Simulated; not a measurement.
# V_Al-V_O in Al2O3 (R-3c), charge 0

Wanted: the geometry of V_Al-V_O at charge 0 in Al2O3 (R-3c), and the states that it brings. We take a cell of 80 host atoms with 1 Al and 1 O taken out.

Method: plane-wave PAW DFT, PBEsol and LDA; relaxation and single points of a defect supercell.

Report form: the programs' logs are mostly left out.

## Step 1: Starting point

The cell holds 78 atoms: 31 Al and 47 O. Its edges and angles: a = 10.280 Å, b = 10.280 Å, c = 10.280 Å, α = 55.3°, β = 55.3°, γ = 55.3°. It derives from Al2O3 (space group R-3c). Nearest the centre at fractional (0.526, 0.352, 0.449): O17 at 2.13 Å, O46 at 2.19 Å, O25 at 2.24 Å, Al51 at 2.24 Å, O19 at 2.24 Å, Al40 at 2.47 Å, Al52 at 2.69 Å, O15 at 2.75 Å.

Known beforehand: the electronic dielectric constant, (3.30, 3.30, 3.26), and the static one, (9.72, 9.72, 11.81), computed on the host (DFPT, PBEsol).

The cell's shortest repeat is 9.5 Å.

The run is spin-polarised, with the moment locked to 1 μB.

## Step 2: Geometry, PBEsol

Each atom starts 0.05 Å or so off its site in a random direction. Forces are taken at one point at (¼, ¼, ¼). The electron count is odd, so at least one spin is unpaired; this run locks the moment at 1 μB.

The input, q0_M1.relax/input.yaml:

```yaml
crystal:
  lattice:
    - [4.77386743, 2.75619364, 8.67653806]
    - [-4.77386743, 2.75619364, 8.67653806]
    - [0.0, -5.51238729, 8.67653806]
  atoms:
    - { symbol: Al, position: [0.32396044, 0.32396044, 0.32396044] }
    - { symbol: Al, position: [0.07396044, 0.07396044, 0.07396044] }
    - { symbol: Al, position: [0.17603956, 0.17603956, 0.17603956] }
    - { symbol: O, position: [0.22207012, 0.02792988, 0.375] }
    - { symbol: O, position: [0.47207012, 0.125, 0.27792988] }
    - { symbol: O, position: [0.02792988, 0.375, 0.22207012] }
    - { symbol: O, position: [0.375, 0.22207012, 0.02792988] }
    - { symbol: O, position: [0.125, 0.27792988, 0.47207012] }
    - { symbol: O, position: [0.27792988, 0.47207012, 0.125] }
    - { symbol: Al, position: [0.32396044, 0.32396044, 0.82396044] }
    - { symbol: Al, position: [0.42603956, 0.42603956, 0.92603956] }
    - { symbol: Al, position: [0.07396044, 0.07396044, 0.57396044] }
    - { symbol: Al, position: [0.17603956, 0.17603956, 0.67603956] }
    - { symbol: O, position: [0.22207012, 0.02792988, 0.875] }
    - { symbol: O, position: [0.47207012, 0.125, 0.77792988] }
    - { symbol: O, position: [0.02792988, 0.375, 0.72207012] }
    - { symbol: O, position: [0.375, 0.22207012, 0.52792988] }
    - { symbol: O, position: [0.125, 0.27792988, 0.97207012] }
    - { symbol: O, position: [0.27792988, 0.47207012, 0.625] }
    - { symbol: Al, position: [0.32396044, 0.82396044, 0.32396044] }
    - { symbol: Al, position: [0.42603956, 0.92603956, 0.42603956] }
    - { symbol: Al, position: [0.07396044, 0.57396044, 0.07396044] }
    - { symbol: Al, position: [0.17603956, 0.67603956, 0.17603956] }
    - { symbol: O, position: [0.22207012, 0.52792988, 0.375] }
    - { symbol: O, position: [0.47207012, 0.625, 0.27792988] }
    - { symbol: O, position: [0.02792988, 0.875, 0.22207012] }
    - { symbol: O, position: [0.375, 0.72207012, 0.02792988] }
    - { symbol: O, position: [0.125, 0.77792988, 0.47207012] }
    - { symbol: O, position: [0.27792988, 0.97207012, 0.125] }
    - { symbol: Al, position: [0.32396044, 0.82396044, 0.82396044] }
    - { symbol: Al, position: [0.42603956, 0.92603956, 0.92603956] }
    - { symbol: Al, position: [0.07396044, 0.57396044, 0.57396044] }
    - { symbol: Al, position: [0.17603956, 0.67603956, 0.67603956] }
    - { symbol: O, position: [0.22207012, 0.52792988, 0.875] }
    - { symbol: O, position: [0.47207012, 0.625, 0.77792988] }
    - { symbol: O, position: [0.02792988, 0.875, 0.72207012] }
    - { symbol: O, position: [0.375, 0.72207012, 0.52792988] }
    - { symbol: O, position: [0.125, 0.77792988, 0.97207012] }
    - { symbol: O, position: [0.27792988, 0.97207012, 0.625] }
    - { symbol: Al, position: [0.82396044, 0.32396044, 0.32396044] }
    - { symbol: Al, position: [0.92603956, 0.42603956, 0.42603956] }
    - { symbol: Al, position: [0.57396044, 0.07396044, 0.07396044] }
    - { symbol: Al, position: [0.67603956, 0.17603956, 0.17603956] }
    - { symbol: O, position: [0.72207012, 0.02792988, 0.375] }
    - { symbol: O, position: [0.97207012, 0.125, 0.27792988] }
    - { symbol: O, position: [0.52792988, 0.375, 0.22207012] }
    - { symbol: O, position: [0.875, 0.22207012, 0.02792988] }
    - { symbol: O, position: [0.77792988, 0.47207012, 0.125] }
    - { symbol: Al, position: [0.82396044, 0.32396044, 0.82396044] }
    - { symbol: Al, position: [0.92603956, 0.42603956, 0.92603956] }
    - { symbol: Al, position: [0.57396044, 0.07396044, 0.57396044] }
    - { symbol: Al, position: [0.67603956, 0.17603956, 0.67603956] }
    - { symbol: O, position: [0.72207012, 0.02792988, 0.875] }
    - { symbol: O, position: [0.97207012, 0.125, 0.77792988] }
    - { symbol: O, position: [0.52792988, 0.375, 0.72207012] }
    - { symbol: O, position: [0.875, 0.22207012, 0.52792988] }
    - { symbol: O, position: [0.625, 0.27792988, 0.97207012] }
    - { symbol: O, position: [0.77792988, 0.47207012, 0.625] }
    - { symbol: Al, position: [0.82396044, 0.82396044, 0.32396044] }
    - { symbol: Al, position: [0.92603956, 0.92603956, 0.42603956] }
    - { symbol: Al, position: [0.57396044, 0.57396044, 0.07396044] }
    - { symbol: Al, position: [0.67603956, 0.67603956, 0.17603956] }
    - { symbol: O, position: [0.72207012, 0.52792988, 0.375] }
    - { symbol: O, position: [0.97207012, 0.625, 0.27792988] }
    - { symbol: O, position: [0.52792988, 0.875, 0.22207012] }
    - { symbol: O, position: [0.875, 0.72207012, 0.02792988] }
    - { symbol: O, position: [0.625, 0.77792988, 0.47207012] }
    - { symbol: O, position: [0.77792988, 0.97207012, 0.125] }
    - { symbol: Al, position: [0.82396044, 0.82396044, 0.82396044] }
    - { symbol: Al, position: [0.92603956, 0.92603956, 0.92603956] }
    - { symbol: Al, position: [0.57396044, 0.57396044, 0.57396044] }
    - { symbol: Al, position: [0.67603956, 0.67603956, 0.67603956] }
    - { symbol: O, position: [0.72207012, 0.52792988, 0.875] }
    - { symbol: O, position: [0.97207012, 0.625, 0.77792988] }
    - { symbol: O, position: [0.52792988, 0.875, 0.72207012] }
    - { symbol: O, position: [0.875, 0.72207012, 0.52792988] }
    - { symbol: O, position: [0.625, 0.77792988, 0.97207012] }
    - { symbol: O, position: [0.77792988, 0.97207012, 0.625] }
  host:
    repeats: [2, 2, 2]
    atoms:
      - { symbol: Al, position: [0.64792089, 0.64792089, 0.64792089] }
      - { symbol: Al, position: [0.85207911, 0.85207911, 0.85207911] }
      # ... 8 more atoms of the perfect host
basis:
  ecutwfc: 420
  xc_grid: 2
hamiltonian:
  xc: pbesol
kpoints:
  mp_grid: { grid: [1, 1, 1], shift: [0.25, 0.25, 0.25] }
magnetization:
  spin_polarized: true
  initial_magnetization: 1
  spin_locking: { lock_magnetization: hard }
scf:
  occupations: { method: fixed }
  max_iter: 60
output:
  forces: true
  charged_corrections:
    epsilon: [3.3, 3.3, 3.26]
    static_epsilon: [9.72, 9.72, 11.81]
    defect_position: [0.525524, 0.35206, 0.448988]
relax:
  f_tol: 0.02
  max_steps: 80
  random_displacement: { amplitude: 0.05, seed: 651 }
checkpoint:
  write: "../q0_M1.relax.run"
  compress: false
  write_wavefunctions: true
  write_every: 100000
```

Run with:

```
dft run input.yaml --threads 4 --pin off --max-ram 6594MiB --backend cpu --events-out ev --progress --plain --runs-dir out
```

Elapsed: 2.8 min, on 4 threads of Arm Neoverse V2, shared host; peak memory 2.2 GiB.

Relaxation path:

| step | energy less that of the first step (eV) | largest force component (eV/Å) |
| --- | --- | --- |
| 1 | 0.0000 | 4.3155 |
| 2 | -3.3903 | 2.6300 |
| 3 | -4.8674 | 0.6453 |
| 4 | -5.1934 | 0.2663 |
| 5 | -5.2164 | 0.0730 |
| 6 | -5.2178 | 0.0390 |
| 7 | -5.2181 | 0.0181 |

The atoms that moved most (Å, from the sites as typed, ahead of the random displacement, the mean shift of all atoms taken out):

| atom | dx | dy | dz | length |
| --- | --- | --- | --- | --- |
| Al40 | 0.079 | 0.207 | 0.137 | 0.261 |
| Al1 | 0.004 | -0.001 | 0.204 | 0.204 |
| Al51 | -0.020 | -0.109 | -0.151 | 0.188 |
| Al52 | 0.060 | -0.116 | 0.103 | 0.166 |
| O25 | -0.057 | 0.144 | 0.036 | 0.159 |
| O24 | -0.094 | -0.011 | -0.123 | 0.155 |
| O19 | -0.113 | -0.096 | 0.031 | 0.152 |
| Al61 | 0.010 | -0.131 | -0.010 | 0.132 |

The largest force component ends at 0.0181 eV/Å, within the tolerance of 0.02 eV/Å. The energy fell by 5.22 eV, counted from the randomly displaced start.

The atoms nearest to the centre after the run:

| atom | distance (Å) |
| --- | --- |
| O17 | 2.237 |
| O46 | 2.271 |
| Al51 | 2.351 |
| O19 | 2.384 |
| O25 | 2.386 |
| O15 | 2.654 |
| Al40 | 2.714 |
| Al52 | 2.850 |
| O55 | 2.863 |

## Step 3: Single point

This run also reports how far each state near the gap is spread, and the spin density at the nuclei.

The input, q0_M1.point/input.yaml:

```yaml
crystal:
  checkpoint: "../q0_M1.relax.run"
  host: checkpoint
basis:
  ecutwfc: 420
  xc_grid: 2
hamiltonian:
  xc: pbesol
kpoints:
  mp_grid: { grid: [1, 1, 1], shift: [0.25, 0.25, 0.25] }
magnetization:
  spin_polarized: true
  initial_magnetization: 1
  spin_locking: { lock_magnetization: hard }
scf:
  occupations: { method: fixed }
  max_iter: 60
output:
  forces: true
  eigenvalues: true
  charged_corrections:
    epsilon: [3.3, 3.3, 3.26]
    static_epsilon: [9.72, 9.72, 11.81]
    defect_position: [0.525524, 0.35206, 0.448988]
  eigenstates: { localisation: true }
  populations: true
  efg: {}
checkpoint:
  read: "../q0_M1.relax.run"
  write: "../q0_M1.point.run"
  compress: false
  write_wavefunctions: false
  write_every: 100000
```

The job ended after 23 s (4 threads; peak memory 2 GiB; 88 s of CPU time).

States next to the filling edge at the first k-point, on the run's own zero (eigenstates.tsv). The participation number counts the atoms that a state is spread over, of 78; bands count from 0.

| spin | band | energy (eV) | occupation | participation | largest share on | share |
| --- | --- | --- | --- | --- | --- | --- |
| down | 181 | 7.029 | 1.00 | 31.8 | O9 | 0.08 |
| down | 182 | 7.069 | 1.00 | 24.3 | O9 | 0.13 |
| down | 183 | 7.211 | 1.00 | 12.6 | O25 | 0.19 |
| down | 184 | 7.467 | 1.00 | 6.3 | O17 | 0.36 |
| down | 185 | 7.526 | 1.00 | 5.4 | O46 | 0.40 |
| down | 186 | 7.655 | 1.00 | 3.8 | O24 | 0.49 |
| down | 187 | 7.765 | 0.00 | 6.8 | O19 | 0.26 |
| down | 188 | 11.621 | 0.00 | 10.3 | Al40 | 0.23 |
| down | 189 | 13.799 | 0.00 | 71.7 | Al40 | 0.03 |
| down | 190 | 14.922 | 0.00 | 32.0 | Al51 | 0.10 |
| down | 191 | 15.166 | 0.00 | 20.3 | Al40 | 0.15 |
| up | 182 | 7.001 | 1.00 | 26.1 | O9 | 0.10 |
| up | 183 | 7.065 | 1.00 | 26.3 | O9 | 0.11 |
| up | 184 | 7.176 | 1.00 | 11.7 | O25 | 0.19 |
| up | 185 | 7.328 | 1.00 | 7.7 | O17 | 0.29 |
| up | 186 | 7.445 | 1.00 | 6.2 | O46 | 0.30 |
| up | 187 | 7.525 | 1.00 | 3.8 | O24 | 0.49 |
| up | 188 | 11.617 | 0.00 | 10.3 | Al40 | 0.23 |
| up | 189 | 13.791 | 0.00 | 71.8 | Al40 | 0.03 |
| up | 190 | 14.914 | 0.00 | 32.9 | Al51 | 0.10 |
| up | 191 | 15.160 | 0.00 | 19.9 | Al40 | 0.15 |
| up | 192 | 15.733 | 0.00 | 26.6 | Al52 | 0.12 |

Under PBEsol at one point at (¼, ¼, ¼), the highest filled state is spin down, spread over 4 of 78 atoms, and the lowest empty one, 0.11 eV above it, is spin down, spread over 7 of 78 atoms.

Valence electrons by atom (Löwdin), nearest atoms first, with the excess over far atoms of the same element, which can also hold differences between inequivalent host sites (the log counts sites from 0):

| atom | distance from the centre (Å) | electrons | excess |
| --- | --- | --- | --- |
| O17 | 2.24 | 6.793 | 0.015 |
| O46 | 2.27 | 6.796 | 0.018 |
| Al51 | 2.35 | 1.685 | -0.048 |
| O19 | 2.38 | 6.689 | -0.089 |
| O25 | 2.39 | 6.692 | -0.086 |
| O15 | 2.65 | 6.765 | -0.013 |
| Al40 | 2.71 | 1.693 | -0.040 |
| Al52 | 2.85 | 1.705 | -0.028 |

The largest moments in the atoms' spheres: O19 0.23, O25 0.23, O77 0.06, O74 0.06, O24 0.05, O46 0.05 μB.

Isotropic hyperfine couplings from the contact spin densities (Fermi contact term with core polarisation, no dipolar part), the largest:

| atom | isotope | distance from the centre (Å) | contact spin density (e/Å³) | A (MHz) |
| --- | --- | --- | --- | --- |
| O25 | 17O | 2.39 | 0.209 | -18.7 |
| O19 | 17O | 2.38 | 0.194 | -17.4 |
| Al32 | 27Al | 3.49 | -0.0627 | -10.8 |
| Al62 | 27Al | 3.44 | -0.0591 | -10.2 |
| Al69 | 27Al | 4.95 | -0.0582 | -10.0 |
| Al33 | 27Al | 3.89 | -0.0577 | -10.0 |
| Al10 | 27Al | 3.05 | -0.0531 | -9.2 |
| Al61 | 27Al | 2.95 | -0.0529 | -9.1 |
| Al20 | 27Al | 3.72 | -0.0504 | -8.7 |
| O77 | 17O | 4.42 | 0.0535 | -4.8 |

## Step 4: Single point, LDA

LDA on the same structure is run to see how far the result rests on the functional, though not on the errors that semilocal functionals share.

The input, q0_M1.lda/input.yaml:

```yaml
crystal:
  checkpoint: "../q0_M1.relax.run"
  host: checkpoint
basis:
  ecutwfc: 420
  xc_grid: 2
hamiltonian:
  xc: lda
kpoints:
  mp_grid: { grid: [1, 1, 1], shift: [0.25, 0.25, 0.25] }
magnetization:
  spin_polarized: true
  initial_magnetization: 1
  spin_locking: { lock_magnetization: hard }
scf:
  occupations: { method: fermi_dirac, width: 0.01 }
  max_iter: 60
output:
  forces: true
  eigenvalues: true
  charged_corrections:
    epsilon: [3.3, 3.3, 3.26]
    static_epsilon: [9.72, 9.72, 11.81]
    defect_position: [0.525524, 0.35206, 0.448988]
checkpoint:
  write: "../q0_M1.lda.run"
  compress: false
  write_wavefunctions: false
  write_every: 100000
```

Run time: 37 s. Hardware: 4 threads; peak memory 2 GiB.

Under LDA at one point at (¼, ¼, ¼) the largest force component on this structure is 0.22 eV/Å, so it isn't at rest in these settings. Filled and empty levels lie 0.11 eV apart, against 0.11 eV under PBEsol at the same k-points.

The largest moments in the atoms' spheres: O19 0.23, O25 0.22, O77 0.06, O24 0.06, O74 0.06, O46 0.05 μB.

## Step 5: One more run at this charge

The same structure is run with another model, to see what that does to the forces and levels; the change is named below.

The input, q0_M1.try1/input.yaml:

```yaml
crystal:
  lattice:
    - [4.77386743, 2.75619364, 8.67653806]
    - [-4.77386743, 2.75619364, 8.67653806]
    - [0.0, -5.51238729, 8.67653806]
  atoms:
    - { symbol: Al, position: [0.33291948, 0.33145372, 0.33143598] }
    - { symbol: Al, position: [0.07416951, 0.07556169, 0.07213737] }
[... 12 atom lines left out ...]
    - { symbol: O, position: [0.47734377, 0.13036773, 0.76558539] }
[... 1 atom line left out ...]
    - { symbol: O, position: [0.37366107, 0.20795903, 0.53378715] }
[... 1 atom line left out ...]
    - { symbol: O, position: [0.26209895, 0.47945541, 0.63735249] }
[... 5 atom lines left out ...]
    - { symbol: O, position: [0.47684721, 0.64123602, 0.26137847] }
[... 14 atom lines left out ...]
    - { symbol: Al, position: [0.85074112, 0.33358662, 0.30371575] }
[... 5 atom lines left out ...]
    - { symbol: O, position: [0.53496271, 0.36904329, 0.21382618] }
[... 1 atom line left out ...]
    - { symbol: O, position: [0.78102236, 0.46961386, 0.1254567] }
[... 2 atom lines left out ...]
    - { symbol: Al, position: [0.56017875, 0.06376171, 0.58085024] }
    - { symbol: Al, position: [0.67997399, 0.1669044, 0.69352076] }
[... 2 atom lines left out ...]
    - { symbol: O, position: [0.53152187, 0.37345608, 0.71121242] }
[... 5 atom lines left out ...]
    - { symbol: Al, position: [0.5673505, 0.56482553, 0.08892824] }
[... 1 atom line left out ...]
    - { symbol: O, position: [0.72317524, 0.52308023, 0.37305851] }
[... 14 atom lines left out ...]
    - { symbol: O, position: [0.77013685, 0.98814355, 0.61860913] }
  host:
    repeats: [2, 2, 2]
    atoms:
      - { symbol: Al, position: [0.64792089, 0.64792089, 0.64792089] }
      - { symbol: Al, position: [0.85207911, 0.85207911, 0.85207911] }
      # ... 8 more atoms of the perfect host
basis:
  ecutwfc: 420
  xc_grid: 4
hamiltonian:
  xc: pbe
kpoints:
  mp_grid: { grid: [1, 1, 1], shift: [0.25, 0.25, 0.25] }
magnetization:
  spin_polarized: true
  initial_magnetization: 1
  spin_locking: { lock_magnetization: hard }
scf:
  occupations: { method: fixed }
  max_iter: 60
output:
  forces: true
  eigenvalues: true
  charged_corrections:
    epsilon: [3.3, 3.3, 3.26]
    static_epsilon: [9.72, 9.72, 11.81]
    defect_position: [0.525524, 0.35206, 0.448988]
```

Wall time 53 s (4 threads); peak memory 2.7 GiB.

The change under test: hamiltonian.xc = "pbe" (was "pbesol") and basis.xc_grid = 4 (was 2). Keys that steer the run, such as step limits, occupations and the start, can differ too, as the input shows.

With another functional, other potentials or another cell content the total energies don't compare. The largest force component is 0.135 eV/Å, against 0.018 at the end of the first run.

From the caveats of place-levels on the PBEsol run of this state at one point at (¼, ¼, ¼), each cut to its opening words:

- charge 0 (1 μB): its displacements don't fall off away from the defect: farther atoms stand 0.031 Å off the host's places

## Step 6: Summary of results

| Quantity | Value |
| --- | --- |
| charge | 0 |
| total moment | 1.00 μB, locked in the input |
| energy gained in the first finished relaxation of this state as set up | 5.22 eV, from the randomly displaced start |
| largest displacement from the ideal sites (PBEsol) | 0.26 Å |
| atoms nearest to the centre (PBEsol) | O 2.24, O 2.27, Al 2.35, O 2.38, O 2.39, O 2.65, Al 2.71 Å |
| highest filled state at the first k-point | spin down, spread over 4 of 78 atoms |
| lowest empty state at the first k-point | 0.11 eV above it, spin down, spread over 7 of 78 atoms |
| largest moment in an atom's sphere | 0.23 μB on O19; 1 other comes within a tenth of that |
| largest contact hyperfine coupling | -18.7 MHz (17O, O25) |
| largest moment in an atom's sphere | 0.23 μB on O19; 1 other comes within a tenth of that |

In words: At charge 0 the cell relaxes by 5.22 eV from its start (a figure that depends in part on that start) in its first finished relaxation; after the last one (PBEsol) atoms stand up to 0.26 Å from the ideal sites; at the first k-point the highest filled state is spread over 4 of 78 atoms and the lowest empty one lies 0.11 eV above it. place-levels (PBEsol) holds charge 0 at 1 μB, and puts (+1/0) at 0.26 eV and (0/−1) at 0.96 eV above the valence top, with a gap of 6.03 eV. The energy fell by 5.218 eV from the randomly displaced start; against the sites as typed, Al40 ends farthest off, by 0.26 Å, once the mean shift is taken out. Limits: one k-point off the zone centre stands for the whole zone; PBEsol makes the gap too small and tends to spread out bound carriers.

[Logs are printed without paths, hosts, clocks, repeated set-up lines and the standing remarks that a program may print on its own settings, such as how far it seeks lower states.]

[Hosts, paths, dates, database ids (printed as entryN), source tags and the programs' standing remarks are cut or masked in the printed files.]

[A defect's name tells the site on which it was built; relaxed atoms can leave that site.]

[For some hosts the program warned that the k-mesh of the response run may be too coarse for force constants and the static dielectric constant; such warnings are not shown here.]
